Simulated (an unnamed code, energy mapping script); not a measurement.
# EuNiGe3: energy mapping under PBE+U (6 eV), part 2 of 3

Aim: the exchange couplings of EuNiGe3 from the energies of a few collinear orders, and the ordering temperature that they give.

PBE with U = 6 eV on Eu f, ortho-atomic projectors; plane waves, U on orthogonalised atomic orbitals unless named otherwise, collinear spin, no spin–orbit coupling.

So far. Step 4 (Order 1: parallel, cell A of 10 atoms): The run ends ferromagnetic.

### 5. Compensated +− start in cell A (10 atoms)

This order reverses 2 of the 4 neighbours at 4.33 Å, 4 of the 8 neighbours at 5.78 Å and 4 of the 4 neighbours at 6.13 Å, counted for an average magnetic atom.

File input.yaml:

```yaml
crystal:
  lattice:
    - [4.33152316, 0.0, 0.0]
    - [2.16576158, -2.16576158, -4.90647987]
    - [2.16576158, 6.49728474, -4.90647987]
  atoms:
    - { symbol: Eu, position: [0.00163299, 0.997550515, 0.999183505], spin: 7.0 }
    - { symbol: Eu, position: [0.00163299, 0.497550515, 0.499183505], spin: -7.0 }
    - { symbol: Ni, position: [0.34593768, 0.48109348, 0.82703116] }
    - { symbol: Ni, position: [0.34593768, 0.98109348, 0.32703116] }
    - { symbol: Ge, position: [0.74737291, 0.628940635, 0.876313545] }
    - { symbol: Ge, position: [0.74737291, 0.128940635, 0.376313545] }
    - { symbol: Ge, position: [0.24737291, 0.378940635, 0.126313545] }
    - { symbol: Ge, position: [0.24737291, 0.878940635, 0.626313545] }
    - { symbol: Ge, position: [0.58318451, 0.125223235, 0.708407745] }
    - { symbol: Ge, position: [0.58318451, 0.625223235, 0.208407745] }
magnetization:
  spin_polarized: true
kpoints:
  mp_grid: { grid: [8, 8, 8] }
hamiltonian:
  xc: pbe
  hubbard:
    sites:
      - { species: Eu, l: f, u_eff: 6.0 }
      - { site: 0, l: f, u_eff: 6.0, starting_ns: [{ spin: up, occupation_matrix: eu1_major }, { spin: down, occupation_matrix: eu1_minor }] }
      - { site: 1, l: f, u_eff: 6.0, starting_ns: [{ spin: up, occupation_matrix: eu1_minor }, { spin: down, occupation_matrix: eu1_major }] }
    projectors: ortho-atomic
    occupation_matrices:
      eu1_major:
        matrix:
          - [0.991, 0.0, 0.0, 0.0, 0.0, 0.0, 0.0]
          - [0.0, 0.989, 0.0, 0.0, 0.0, -0.004, 0.0]
          - [0.0, 0.0, 0.989, 0.0, 0.0, 0.0, 0.004]
          - [0.0, 0.0, 0.0, 0.99, 0.0, 0.0, 0.0]
          - [0.0, 0.0, 0.0, 0.0, 0.986, 0.0, 0.0]
          - [0.0, -0.004, 0.0, 0.0, 0.0, 0.989, 0.0]
          - [0.0, 0.0, 0.004, 0.0, 0.0, 0.0, 0.989]
      eu1_minor:
        matrix:
          - [0.002, 0.0, 0.0, 0.0, 0.0, 0.0, 0.0]
          - [0.0, 0.002, 0.0, 0.0, 0.0, 0.0, 0.0]
          - [0.0, 0.0, 0.002, 0.0, 0.0, 0.0, 0.0]
          - [0.0, 0.0, 0.0, 0.003, 0.0, 0.0, 0.0]
          - [0.0, 0.0, 0.0, 0.0, 0.002, 0.0, 0.0]
          - [0.0, 0.0, 0.0, 0.0, 0.0, 0.002, 0.0]
          - [0.0, 0.0, 0.0, 0.0, 0.0, 0.0, 0.002]
scf:
  occupations: { method: fermi_dirac, width: 0.1 }
output:
  eigenvalues: true
  write_density: true
  write_potential: true
  elf: true
  volumetric_format: npy
```

Command:

```bash
$ dft run input.yaml --threads 4 --pin off --max-ram 8192MiB --backend cpu --events-out ev --progress --plain --runs-dir out
```

Numbers of over 12 decimals in the logs are rounded to 6 here.

The program printed:

```text
[...]
Crystal: 10 atoms, lattice volume = 184.112 Å³
Basis set: ecut = 420 eV, 3569 PW (Γ)
Bands: 101, of which v1, the nominal top of the filled ones, is band 77 counted from 1 (76 counted from 0)
Symmetry: 2 space group operations
[...]
k-points: 150 of 512 (time reversal used)
[...]
Starting moments: Σ|m| = 14 μB on 2 of 10 sites
Starting magnetic order: antiferromagnet; a translation exchanges its spin sublattices: spin-degenerate at every k-point
[...]
SCF iter   1: F=—  HF=-54985.669087 eV  |F-HF|=—  |Δ(HF+E_count)|=         —  Δρ=1.95e-1 (↑1.95e-1 ↓1.95e-1)  dr2=2.51e1  dr2_m=5.88e1  M=0.000 μB ∫|m|=14.815 μB  β_m=1.00  ethr=3.10e-3  ⟨swp⟩=5.6  Hψ=51194  notcnv=0  defer=400
[...]
SCF iter  18: F=-54986.739047 eV  HF=-54986.739047 eV  |F-HF|=3.37e-8  |Δ(HF+E_count)|=   9.28e-8  Δρ=3.31e-6 (↑3.31e-6 ↓3.31e-6)  dr2=5.82e-8  dr2_m=5.67e-10  M=0.000 μB ∫|m|=14.290 μB  ethr=6.49e-11  ⟨swp⟩=12.2  Hψ=77095  notcnv=0
SCF 1 converged in 18 iterations: F = -54986.739047 eV  dr2 = 5.82e-8
[...]
SCF converged after 18 iterations
Magnetization: 0.0000 μB (77.0000 up, 77.0000 down)
Absolute magnetization: 14.3048 μB (∫|ρ↑−ρ↓|, with the PAW one-centre terms)
[...]
Per-site moments (μB) at R_I (Å): [(6.891385, 1.305839), (-6.891385, 1.305839), (0.000942539, 0.960339), (-0.000942539, 0.960339), (-0.00254339, 0.978419), (0.00254339, 0.978419), (-0.00137125, 0.978419), (0.00137125, 0.978419), (-0.000426531, 0.960339), (0.000426531, 0.960339)]
Free energy (F): -54986.739047 eV
[...]
Internal energy: -54986.631947 eV  (E = F + TS)
E sigma→0 (E₀):  -54986.685497 eV
Entropy (-TS):   -0.107100 eV (-10.710 meV/atom)
Fermi energy:    13.251187 eV
[...]
--- Specified on-site occupations, and those of the state reported ---
  electrons in the specified blocks: 13.8760 specified, 13.8711 found
[...]
--- Band table (eV; the first three rows and the last of 300) ---
  k-point 0 ↑: bands = [... 73 lower, 11.7651, 12.4726, 13.0678, 13.2970, 13.5718, 13.6853, 13.6928, 14.4572, ... 20 higher]
  k-point 1 ↑: bands = [... 73 lower, 11.8029, 12.4424, 12.9131, 13.1664, 13.2347, 13.6060, 13.9936, 14.4830, ... 20 higher]
  k-point 2 ↑: bands = [... 73 lower, 11.8792, 12.2944, 12.6682, 12.7679, 13.0957, 13.4038, 14.2816, 14.5867, ... 20 higher]
  k-point 149 ↓: bands = [... 73 lower, 11.7623, 11.8554, 12.1750, 12.2506, 14.7713, 14.8346, 15.0275, 15.2007, ... 20 higher]
Occupation matrices written to <dir>
```

It took 3.4 min on 4 threads of Arm Neoverse V1, shared host; peak memory 3.8 GiB; 13 min of CPU time.

Spin moment in the sphere by atom:

```csv
atom,spin moment in the sphere (μB)
Eu1,6.89
Eu2,-6.89
Ni3,0.00
Ni4,0.00
Ge5,0.00
Ge6,0.00
Ge7,0.00
Ge8,0.00
Ge9,0.00
Ge10,0.00
```

The run ends antiferromagnetic, 0.40 meV a magnetic atom below the parallel order of its cell (energies taken at zero occupation width, not the printed F).

Spin density in the ac plane at fractional y = 0.481, with atoms of Eu and Ni within 0.2 Å of it.

Ten even steps from '0' (-14 e/Å³) to '9' (0 e/Å³), each cell a mean:
```
99999999999999
99999999999999
99999999999999
99999999999999
99999999999999
99999999999999
99999999999999
99999999999999
99999999999999
99999999999999
58999999999986
04999999999983
35899999999996
88999999999999
99999999999999
99999999999999
99999999999999
99999999999999
99999999999999
99999999999999
99999999999999
99999999999999
99999999999999
99999999999999
```
Columns run along a (4.3 Å), rows up along c (8.4 Å). Atoms in or near the plane, at fractional coordinates: Eu at (0.00, 0.50), Ni at (0.35, 0.83).

ELF in the ac plane at fractional y = 0.481, with atoms of Eu and Ni within 0.2 Å of it. It is the smooth field of the valence electrons, not physical close to the nuclei.

Ten even steps from '_' (0.05) to '@' (0.77), each cell a mean:
```
============================
++--::::::::::--++++======++
**--::--====::::==**++====++
**--::==####==::--****++++**
**--..--**##++::::==********
++==::::------::..--++++++++
::::::::::......::--::::....
____..::::::::::::::________
==::__..::------::____::==++
@@%%==..__..::....__::**@@@@
##@@@@==____________--%%@@##
__++@@##::__________--%%@@==
--**@@%%::____..____..**@@##
@@@@@@##::__..::::..__::##@@
####**--__..--++++==::__..==
......____::++******++::____
........::==++++++++++++--::
++++++++++++++========++++++
**++++********========++****
++======++****++======++****
==--::::--==++++++====++++++
====::::--==================
==============--------------
==++++++++++==------==------
```
Columns run along a (4.3 Å), rows up along c (8.4 Å). Atoms in or near the plane, at fractional coordinates: Eu at (0.00, 0.50), Ni at (0.35, 0.83).

### 6. Run 3 (parallel; cell B, 10 atoms)

The parallel order again, as the reference for this cell.

This run holds the same structure in another cell (b 5.784 → 4.332 Å, c 8.425 → 9.813 Å, α 72.5 → 90.0°, β 75.1 → 90.0°, γ 68.0 → 90.0°).

File input.yaml:

```yaml
crystal:
  lattice:
    - [0.0, -4.33152316, 0.0]
    - [-4.33152316, 0.0, 0.0]
    - [0.0, 0.0, -9.81295974]
  atoms:
    - { symbol: Eu, position: [0.5, 0.5, 0.49836701], spin: 7.0 }
    - { symbol: Eu, position: [0.0, 0.0, 0.99836701], spin: 7.0 }
    - { symbol: Ni, position: [0.5, 0.5, 0.15406232] }
    - { symbol: Ni, position: [0.0, 0.0, 0.65406232] }
    - { symbol: Ge, position: [0.5, 0.0, 0.25262709] }
    - { symbol: Ge, position: [0.0, 0.5, 0.75262709] }
    - { symbol: Ge, position: [0.0, 0.5, 0.25262709] }
    - { symbol: Ge, position: [0.5, 0.0, 0.75262709] }
    - { symbol: Ge, position: [0.5, 0.5, 0.91681549] }
    - { symbol: Ge, position: [0.0, 0.0, 0.41681549] }
magnetization:
  spin_polarized: true
kpoints:
  mp_grid: { grid: [7, 7, 3] }
hamiltonian:
  xc: pbe
  hubbard:
    sites:
      - { species: Eu, l: f, u_eff: 6.0 }
      - { site: 0, l: f, u_eff: 6.0, starting_ns: [{ spin: up, occupation_matrix: eu1_major }, { spin: down, occupation_matrix: eu1_minor }] }
      - { site: 1, l: f, u_eff: 6.0, starting_ns: [{ spin: up, occupation_matrix: eu1_major }, { spin: down, occupation_matrix: eu1_minor }] }
    projectors: ortho-atomic
    occupation_matrices:
      eu1_major:
        matrix:
          - [0.991, 0.0, 0.0, 0.0, 0.0, 0.0, 0.0]
          - [0.0, 0.989, 0.0, 0.0, 0.0, -0.004, 0.0]
          - [0.0, 0.0, 0.989, 0.0, 0.0, 0.0, 0.004]
          - [0.0, 0.0, 0.0, 0.99, 0.0, 0.0, 0.0]
          - [0.0, 0.0, 0.0, 0.0, 0.986, 0.0, 0.0]
          - [0.0, -0.004, 0.0, 0.0, 0.0, 0.989, 0.0]
          - [0.0, 0.0, 0.004, 0.0, 0.0, 0.0, 0.989]
      eu1_minor:
        matrix:
          - [0.002, 0.0, 0.0, 0.0, 0.0, 0.0, 0.0]
          - [0.0, 0.002, 0.0, 0.0, 0.0, 0.0, 0.0]
          - [0.0, 0.0, 0.002, 0.0, 0.0, 0.0, 0.0]
          - [0.0, 0.0, 0.0, 0.003, 0.0, 0.0, 0.0]
          - [0.0, 0.0, 0.0, 0.0, 0.002, 0.0, 0.0]
          - [0.0, 0.0, 0.0, 0.0, 0.0, 0.002, 0.0]
          - [0.0, 0.0, 0.0, 0.0, 0.0, 0.0, 0.002]
scf:
  occupations: { method: fermi_dirac, width: 0.1 }
output:
  eigenvalues: true
```

The program printed:

```text
[...]
Crystal: 10 atoms, lattice volume = 184.112 Å³
Basis set: ecut = 420 eV, 3569 PW (Γ)
Bands: 101, of which v1, the nominal top of the filled ones, is band 77 counted from 1 (76 counted from 0)
Symmetry: 16 space group operations
[...]
k-points: 20 of 147 (time reversal used)
[...]
Starting moments: Σ|m| = 14 μB on 2 of 10 sites
[...]
k-point 1 ↑: bands = [... 73 lower, 11.5967, 11.6916, 11.7709, 11.7709, 11.7850, 11.7850, 11.8165, 11.8326, ... 20 higher]
  k-point 2 ↑: bands = [... 73 lower, 11.5630, 11.5902, 11.6297, 11.6708, 11.7519, 11.9146, 11.9215, 11.9647, ... 20 higher]
  k-point 19 ↓: bands = [... 73 lower, 16.0852, 16.7762, 16.8808, 17.7678, 18.0372, 18.4125, 18.4989, 18.9777, ... 20 higher]
Occupation matrices written to <dir>
[key lines of the parts left out:]
SCF converged after 19 iterations
Magnetization: 13.9123 μB (83.9561 up, 70.0439 down)
Free energy (F): -54986.735445 eV
Fermi energy:    13.276355 eV
```

Elapsed: 60 s, on 4 threads; peak memory 1.1 GiB; 3.5 min of CPU time.

The run ends ferromagnetic. For each magnetic atom its energy differs from the parallel run of the first cell by 1.28 meV, an error that one common reference would have brought in.

### 7. Run 4 (compensated +−; cell B, 10 atoms)

This order reverses 0 of the 4 neighbours at 4.33 Å, 8 of the 8 neighbours at 5.78 Å and 0 of the 4 neighbours at 6.13 Å, counted for an average magnetic atom.

Edit input.yaml of step 6 so:

```diff
@@ -7,3 +7,3 @@
     - { symbol: Eu, position: [0.5, 0.5, 0.49836701], spin: 7.0 }
-    - { symbol: Eu, position: [0.0, 0.0, 0.99836701], spin: 7.0 }
+    - { symbol: Eu, position: [0.0, 0.0, 0.99836701], spin: -7.0 }
     - { symbol: Ni, position: [0.5, 0.5, 0.15406232] }
@@ -26,3 +26,3 @@
       - { site: 0, l: f, u_eff: 6.0, starting_ns: [{ spin: up, occupation_matrix: eu1_major }, { spin: down, occupation_matrix: eu1_minor }] }
-      - { site: 1, l: f, u_eff: 6.0, starting_ns: [{ spin: up, occupation_matrix: eu1_major }, { spin: down, occupation_matrix: eu1_minor }] }
+      - { site: 1, l: f, u_eff: 6.0, starting_ns: [{ spin: up, occupation_matrix: eu1_minor }, { spin: down, occupation_matrix: eu1_major }] }
     projectors: ortho-atomic
```

The program printed:

```text
[...]
Crystal: 10 atoms, lattice volume = 184.112 Å³
Basis set: ecut = 420 eV, 3569 PW (Γ)
Bands: 101, of which v1, the nominal top of the filled ones, is band 77 counted from 1 (76 counted from 0)
Symmetry: 8 space group operations
[...]
k-points: 20 of 147 (time reversal used)
[...]
Starting moments: Σ|m| = 14 μB on 2 of 10 sites
[...]
k-point 1 ↑: bands = [... 73 lower, 11.7809, 12.4889, 13.7374, 13.9945, 13.9945, 14.1433, 14.3352, 14.4643, ... 20 higher]
  k-point 2 ↑: bands = [... 73 lower, 11.9099, 12.5568, 13.2318, 13.5687, 13.7747, 14.3220, 14.5262, 15.0181, ... 20 higher]
  k-point 19 ↓: bands = [... 73 lower, 11.6239, 11.6299, 11.8260, 11.8964, 14.5932, 14.8671, 15.7321, 16.0047, ... 20 higher]
Occupation matrices written to <dir>
[key lines of the parts left out:]
SCF converged after 17 iterations
Magnetization: 0.0000 μB (77.0000 up, 77.0000 down)
Free energy (F): -54986.737642 eV
Fermi energy:    13.277950 eV
```

It took 27 s on 4 threads; peak memory 1 GiB; 1.8 min of CPU time.

The run ends antiferromagnetic, 1.30 meV a magnetic atom below the parallel order of its cell (energies taken at zero occupation width, not the printed F).

### 8. Parallel start in cell C (10 atoms)

A new cell needs its own zero of energy.

This run holds the same structure in another cell (a 4.332 → 5.784 Å, b 4.332 → 5.784 Å, c 9.813 → 6.126 Å, γ 90.0 → 116.1°).

File input.yaml:

```yaml
crystal:
  lattice:
    - [2.16576158, -2.16576158, -4.90647987]
    - [2.16576158, -2.16576158, 4.90647987]
    - [-4.33152316, -4.33152316, 0.0]
  atoms:
    - { symbol: Eu, position: [0.49836701, 0.50163299, 0.5], spin: 7.0 }
    - { symbol: Eu, position: [0.99836701, 0.00163299, 0.0], spin: 7.0 }
    - { symbol: Ni, position: [0.15406232, 0.84593768, 0.5] }
    - { symbol: Ni, position: [0.65406232, 0.34593768, 0.0] }
    - { symbol: Ge, position: [0.50262709, 0.99737291, 0.25] }
    - { symbol: Ge, position: [0.00262709, 0.49737291, 0.75] }
    - { symbol: Ge, position: [0.00262709, 0.49737291, 0.25] }
    - { symbol: Ge, position: [0.50262709, 0.99737291, 0.75] }
    - { symbol: Ge, position: [0.91681549, 0.08318451, 0.5] }
    - { symbol: Ge, position: [0.41681549, 0.58318451, 0.0] }
magnetization:
  spin_polarized: true
kpoints:
  mp_grid: { grid: [6, 6, 5] }
hamiltonian:
  xc: pbe
  hubbard:
    sites:
      - { species: Eu, l: f, u_eff: 6.0 }
      - { site: 0, l: f, u_eff: 6.0, starting_ns: [{ spin: up, occupation_matrix: eu1_major }, { spin: down, occupation_matrix: eu1_minor }] }
      - { site: 1, l: f, u_eff: 6.0, starting_ns: [{ spin: up, occupation_matrix: eu1_major }, { spin: down, occupation_matrix: eu1_minor }] }
    projectors: ortho-atomic
    occupation_matrices:
      eu1_major:
        matrix:
          - [0.991, 0.0, 0.0, 0.0, 0.0, 0.0, 0.0]
          - [0.0, 0.989, 0.0, 0.0, 0.0, -0.004, 0.0]
          - [0.0, 0.0, 0.989, 0.0, 0.0, 0.0, 0.004]
          - [0.0, 0.0, 0.0, 0.99, 0.0, 0.0, 0.0]
          - [0.0, 0.0, 0.0, 0.0, 0.986, 0.0, 0.0]
          - [0.0, -0.004, 0.0, 0.0, 0.0, 0.989, 0.0]
          - [0.0, 0.0, 0.004, 0.0, 0.0, 0.0, 0.989]
      eu1_minor:
        matrix:
          - [0.002, 0.0, 0.0, 0.0, 0.0, 0.0, 0.0]
          - [0.0, 0.002, 0.0, 0.0, 0.0, 0.0, 0.0]
          - [0.0, 0.0, 0.002, 0.0, 0.0, 0.0, 0.0]
          - [0.0, 0.0, 0.0, 0.003, 0.0, 0.0, 0.0]
          - [0.0, 0.0, 0.0, 0.0, 0.002, 0.0, 0.0]
          - [0.0, 0.0, 0.0, 0.0, 0.0, 0.002, 0.0]
          - [0.0, 0.0, 0.0, 0.0, 0.0, 0.0, 0.002]
scf:
  occupations: { method: fermi_dirac, width: 0.1 }
output:
  eigenvalues: true
```

The program printed:

```text
[...]
Crystal: 10 atoms, lattice volume = 184.112 Å³
Basis set: ecut = 420 eV, 3591 PW (Γ)
Bands: 101, of which v1, the nominal top of the filled ones, is band 77 counted from 1 (76 counted from 0)
Symmetry: 8 space group operations
[...]
k-points: 39 of 180 (time reversal used)
[...]
Starting moments: Σ|m| = 14 μB on 2 of 10 sites
[...]
k-point 1 ↑: bands = [... 73 lower, 11.5132, 11.5161, 11.5609, 11.5826, 11.6211, 11.6256, 11.6326, 11.7963, ... 20 higher]
  k-point 2 ↑: bands = [... 73 lower, 11.5319, 11.5340, 11.5890, 11.6184, 11.6231, 11.6295, 11.6315, 11.7926, ... 20 higher]
  k-point 38 ↓: bands = [... 73 lower, 15.0073, 15.0431, 15.7575, 15.8663, 15.9640, 17.1529, 17.3140, 17.9549, ... 20 higher]
Occupation matrices written to <dir>
[key lines of the parts left out:]
SCF converged after 19 iterations
Magnetization: 13.9061 μB (83.9530 up, 70.0470 down)
Free energy (F): -54986.736265 eV
Fermi energy:    13.227873 eV
```

Wall time 95 s (4 threads); peak memory 1.6 GiB.

The run ends ferromagnetic. For each magnetic atom its energy differs from the parallel run of the first cell by 2.41 meV, an error that one common reference would have brought in.

### 9. Run 6 (compensated +−; cell C, 10 atoms)

This order reverses 4 of the 4 neighbours at 4.33 Å, 4 of the 8 neighbours at 5.78 Å and 0 of the 4 neighbours at 6.13 Å, counted for an average magnetic atom.

Edit input.yaml of step 8 so:

```diff
@@ -7,3 +7,3 @@
     - { symbol: Eu, position: [0.49836701, 0.50163299, 0.5], spin: 7.0 }
-    - { symbol: Eu, position: [0.99836701, 0.00163299, 0.0], spin: 7.0 }
+    - { symbol: Eu, position: [0.99836701, 0.00163299, 0.0], spin: -7.0 }
     - { symbol: Ni, position: [0.15406232, 0.84593768, 0.5] }
@@ -26,3 +26,3 @@
       - { site: 0, l: f, u_eff: 6.0, starting_ns: [{ spin: up, occupation_matrix: eu1_major }, { spin: down, occupation_matrix: eu1_minor }] }
-      - { site: 1, l: f, u_eff: 6.0, starting_ns: [{ spin: up, occupation_matrix: eu1_major }, { spin: down, occupation_matrix: eu1_minor }] }
+      - { site: 1, l: f, u_eff: 6.0, starting_ns: [{ spin: up, occupation_matrix: eu1_minor }, { spin: down, occupation_matrix: eu1_major }] }
     projectors: ortho-atomic
```

The program printed:

```text
[...]
Crystal: 10 atoms, lattice volume = 184.112 Å³
Basis set: ecut = 420 eV, 3591 PW (Γ)
Bands: 101, of which v1, the nominal top of the filled ones, is band 77 counted from 1 (76 counted from 0)
Symmetry: 4 space group operations
[...]
k-points: 39 of 180 (time reversal used)
[...]
Starting moments: Σ|m| = 14 μB on 2 of 10 sites
[...]
k-point 1 ↑: bands = [... 73 lower, 11.7443, 11.8897, 11.9183, 12.7467, 12.8469, 14.7642, 14.9138, 14.9677, ... 20 higher]
  k-point 2 ↑: bands = [... 73 lower, 11.7884, 11.8053, 11.8841, 12.0245, 13.3632, 14.4699, 15.1133, 15.1383, ... 20 higher]
  k-point 38 ↓: bands = [... 73 lower, 12.5235, 12.8453, 12.8938, 13.2330, 13.3968, 14.7554, 14.8667, 14.8829, ... 20 higher]
Occupation matrices written to <dir>
[key lines of the parts left out:]
SCF converged after 21 iterations
Magnetization: 0.0000 μB (77.0000 up, 77.0000 down)
Free energy (F): -54986.734663 eV
Fermi energy:    13.230852 eV
```

The job ended after 1.7 min (4 threads; peak memory 1.6 GiB; 6.7 min of CPU time).

The run ends antiferromagnetic, 0.67 meV a magnetic atom above the parallel order of its cell (energies taken at zero occupation width, not the printed F).

(Part 2 of 3 ends here.)

[Logs and program files are shortened in this print: banners, set-up blocks, solver, clock and traceback lines can be left out without a mark of their own.]

[Logs are printed without paths, hosts, clocks, repeated set-up lines and the standing remarks that a program may print on its own settings, such as how far it seeks lower states.]

[Hosts, paths, dates, database ids (printed as entryN), source tags and the programs' standing remarks are cut or masked in the printed files.]

[Where a cell is said to come from a database of computed structures, the database is the Materials Project.]
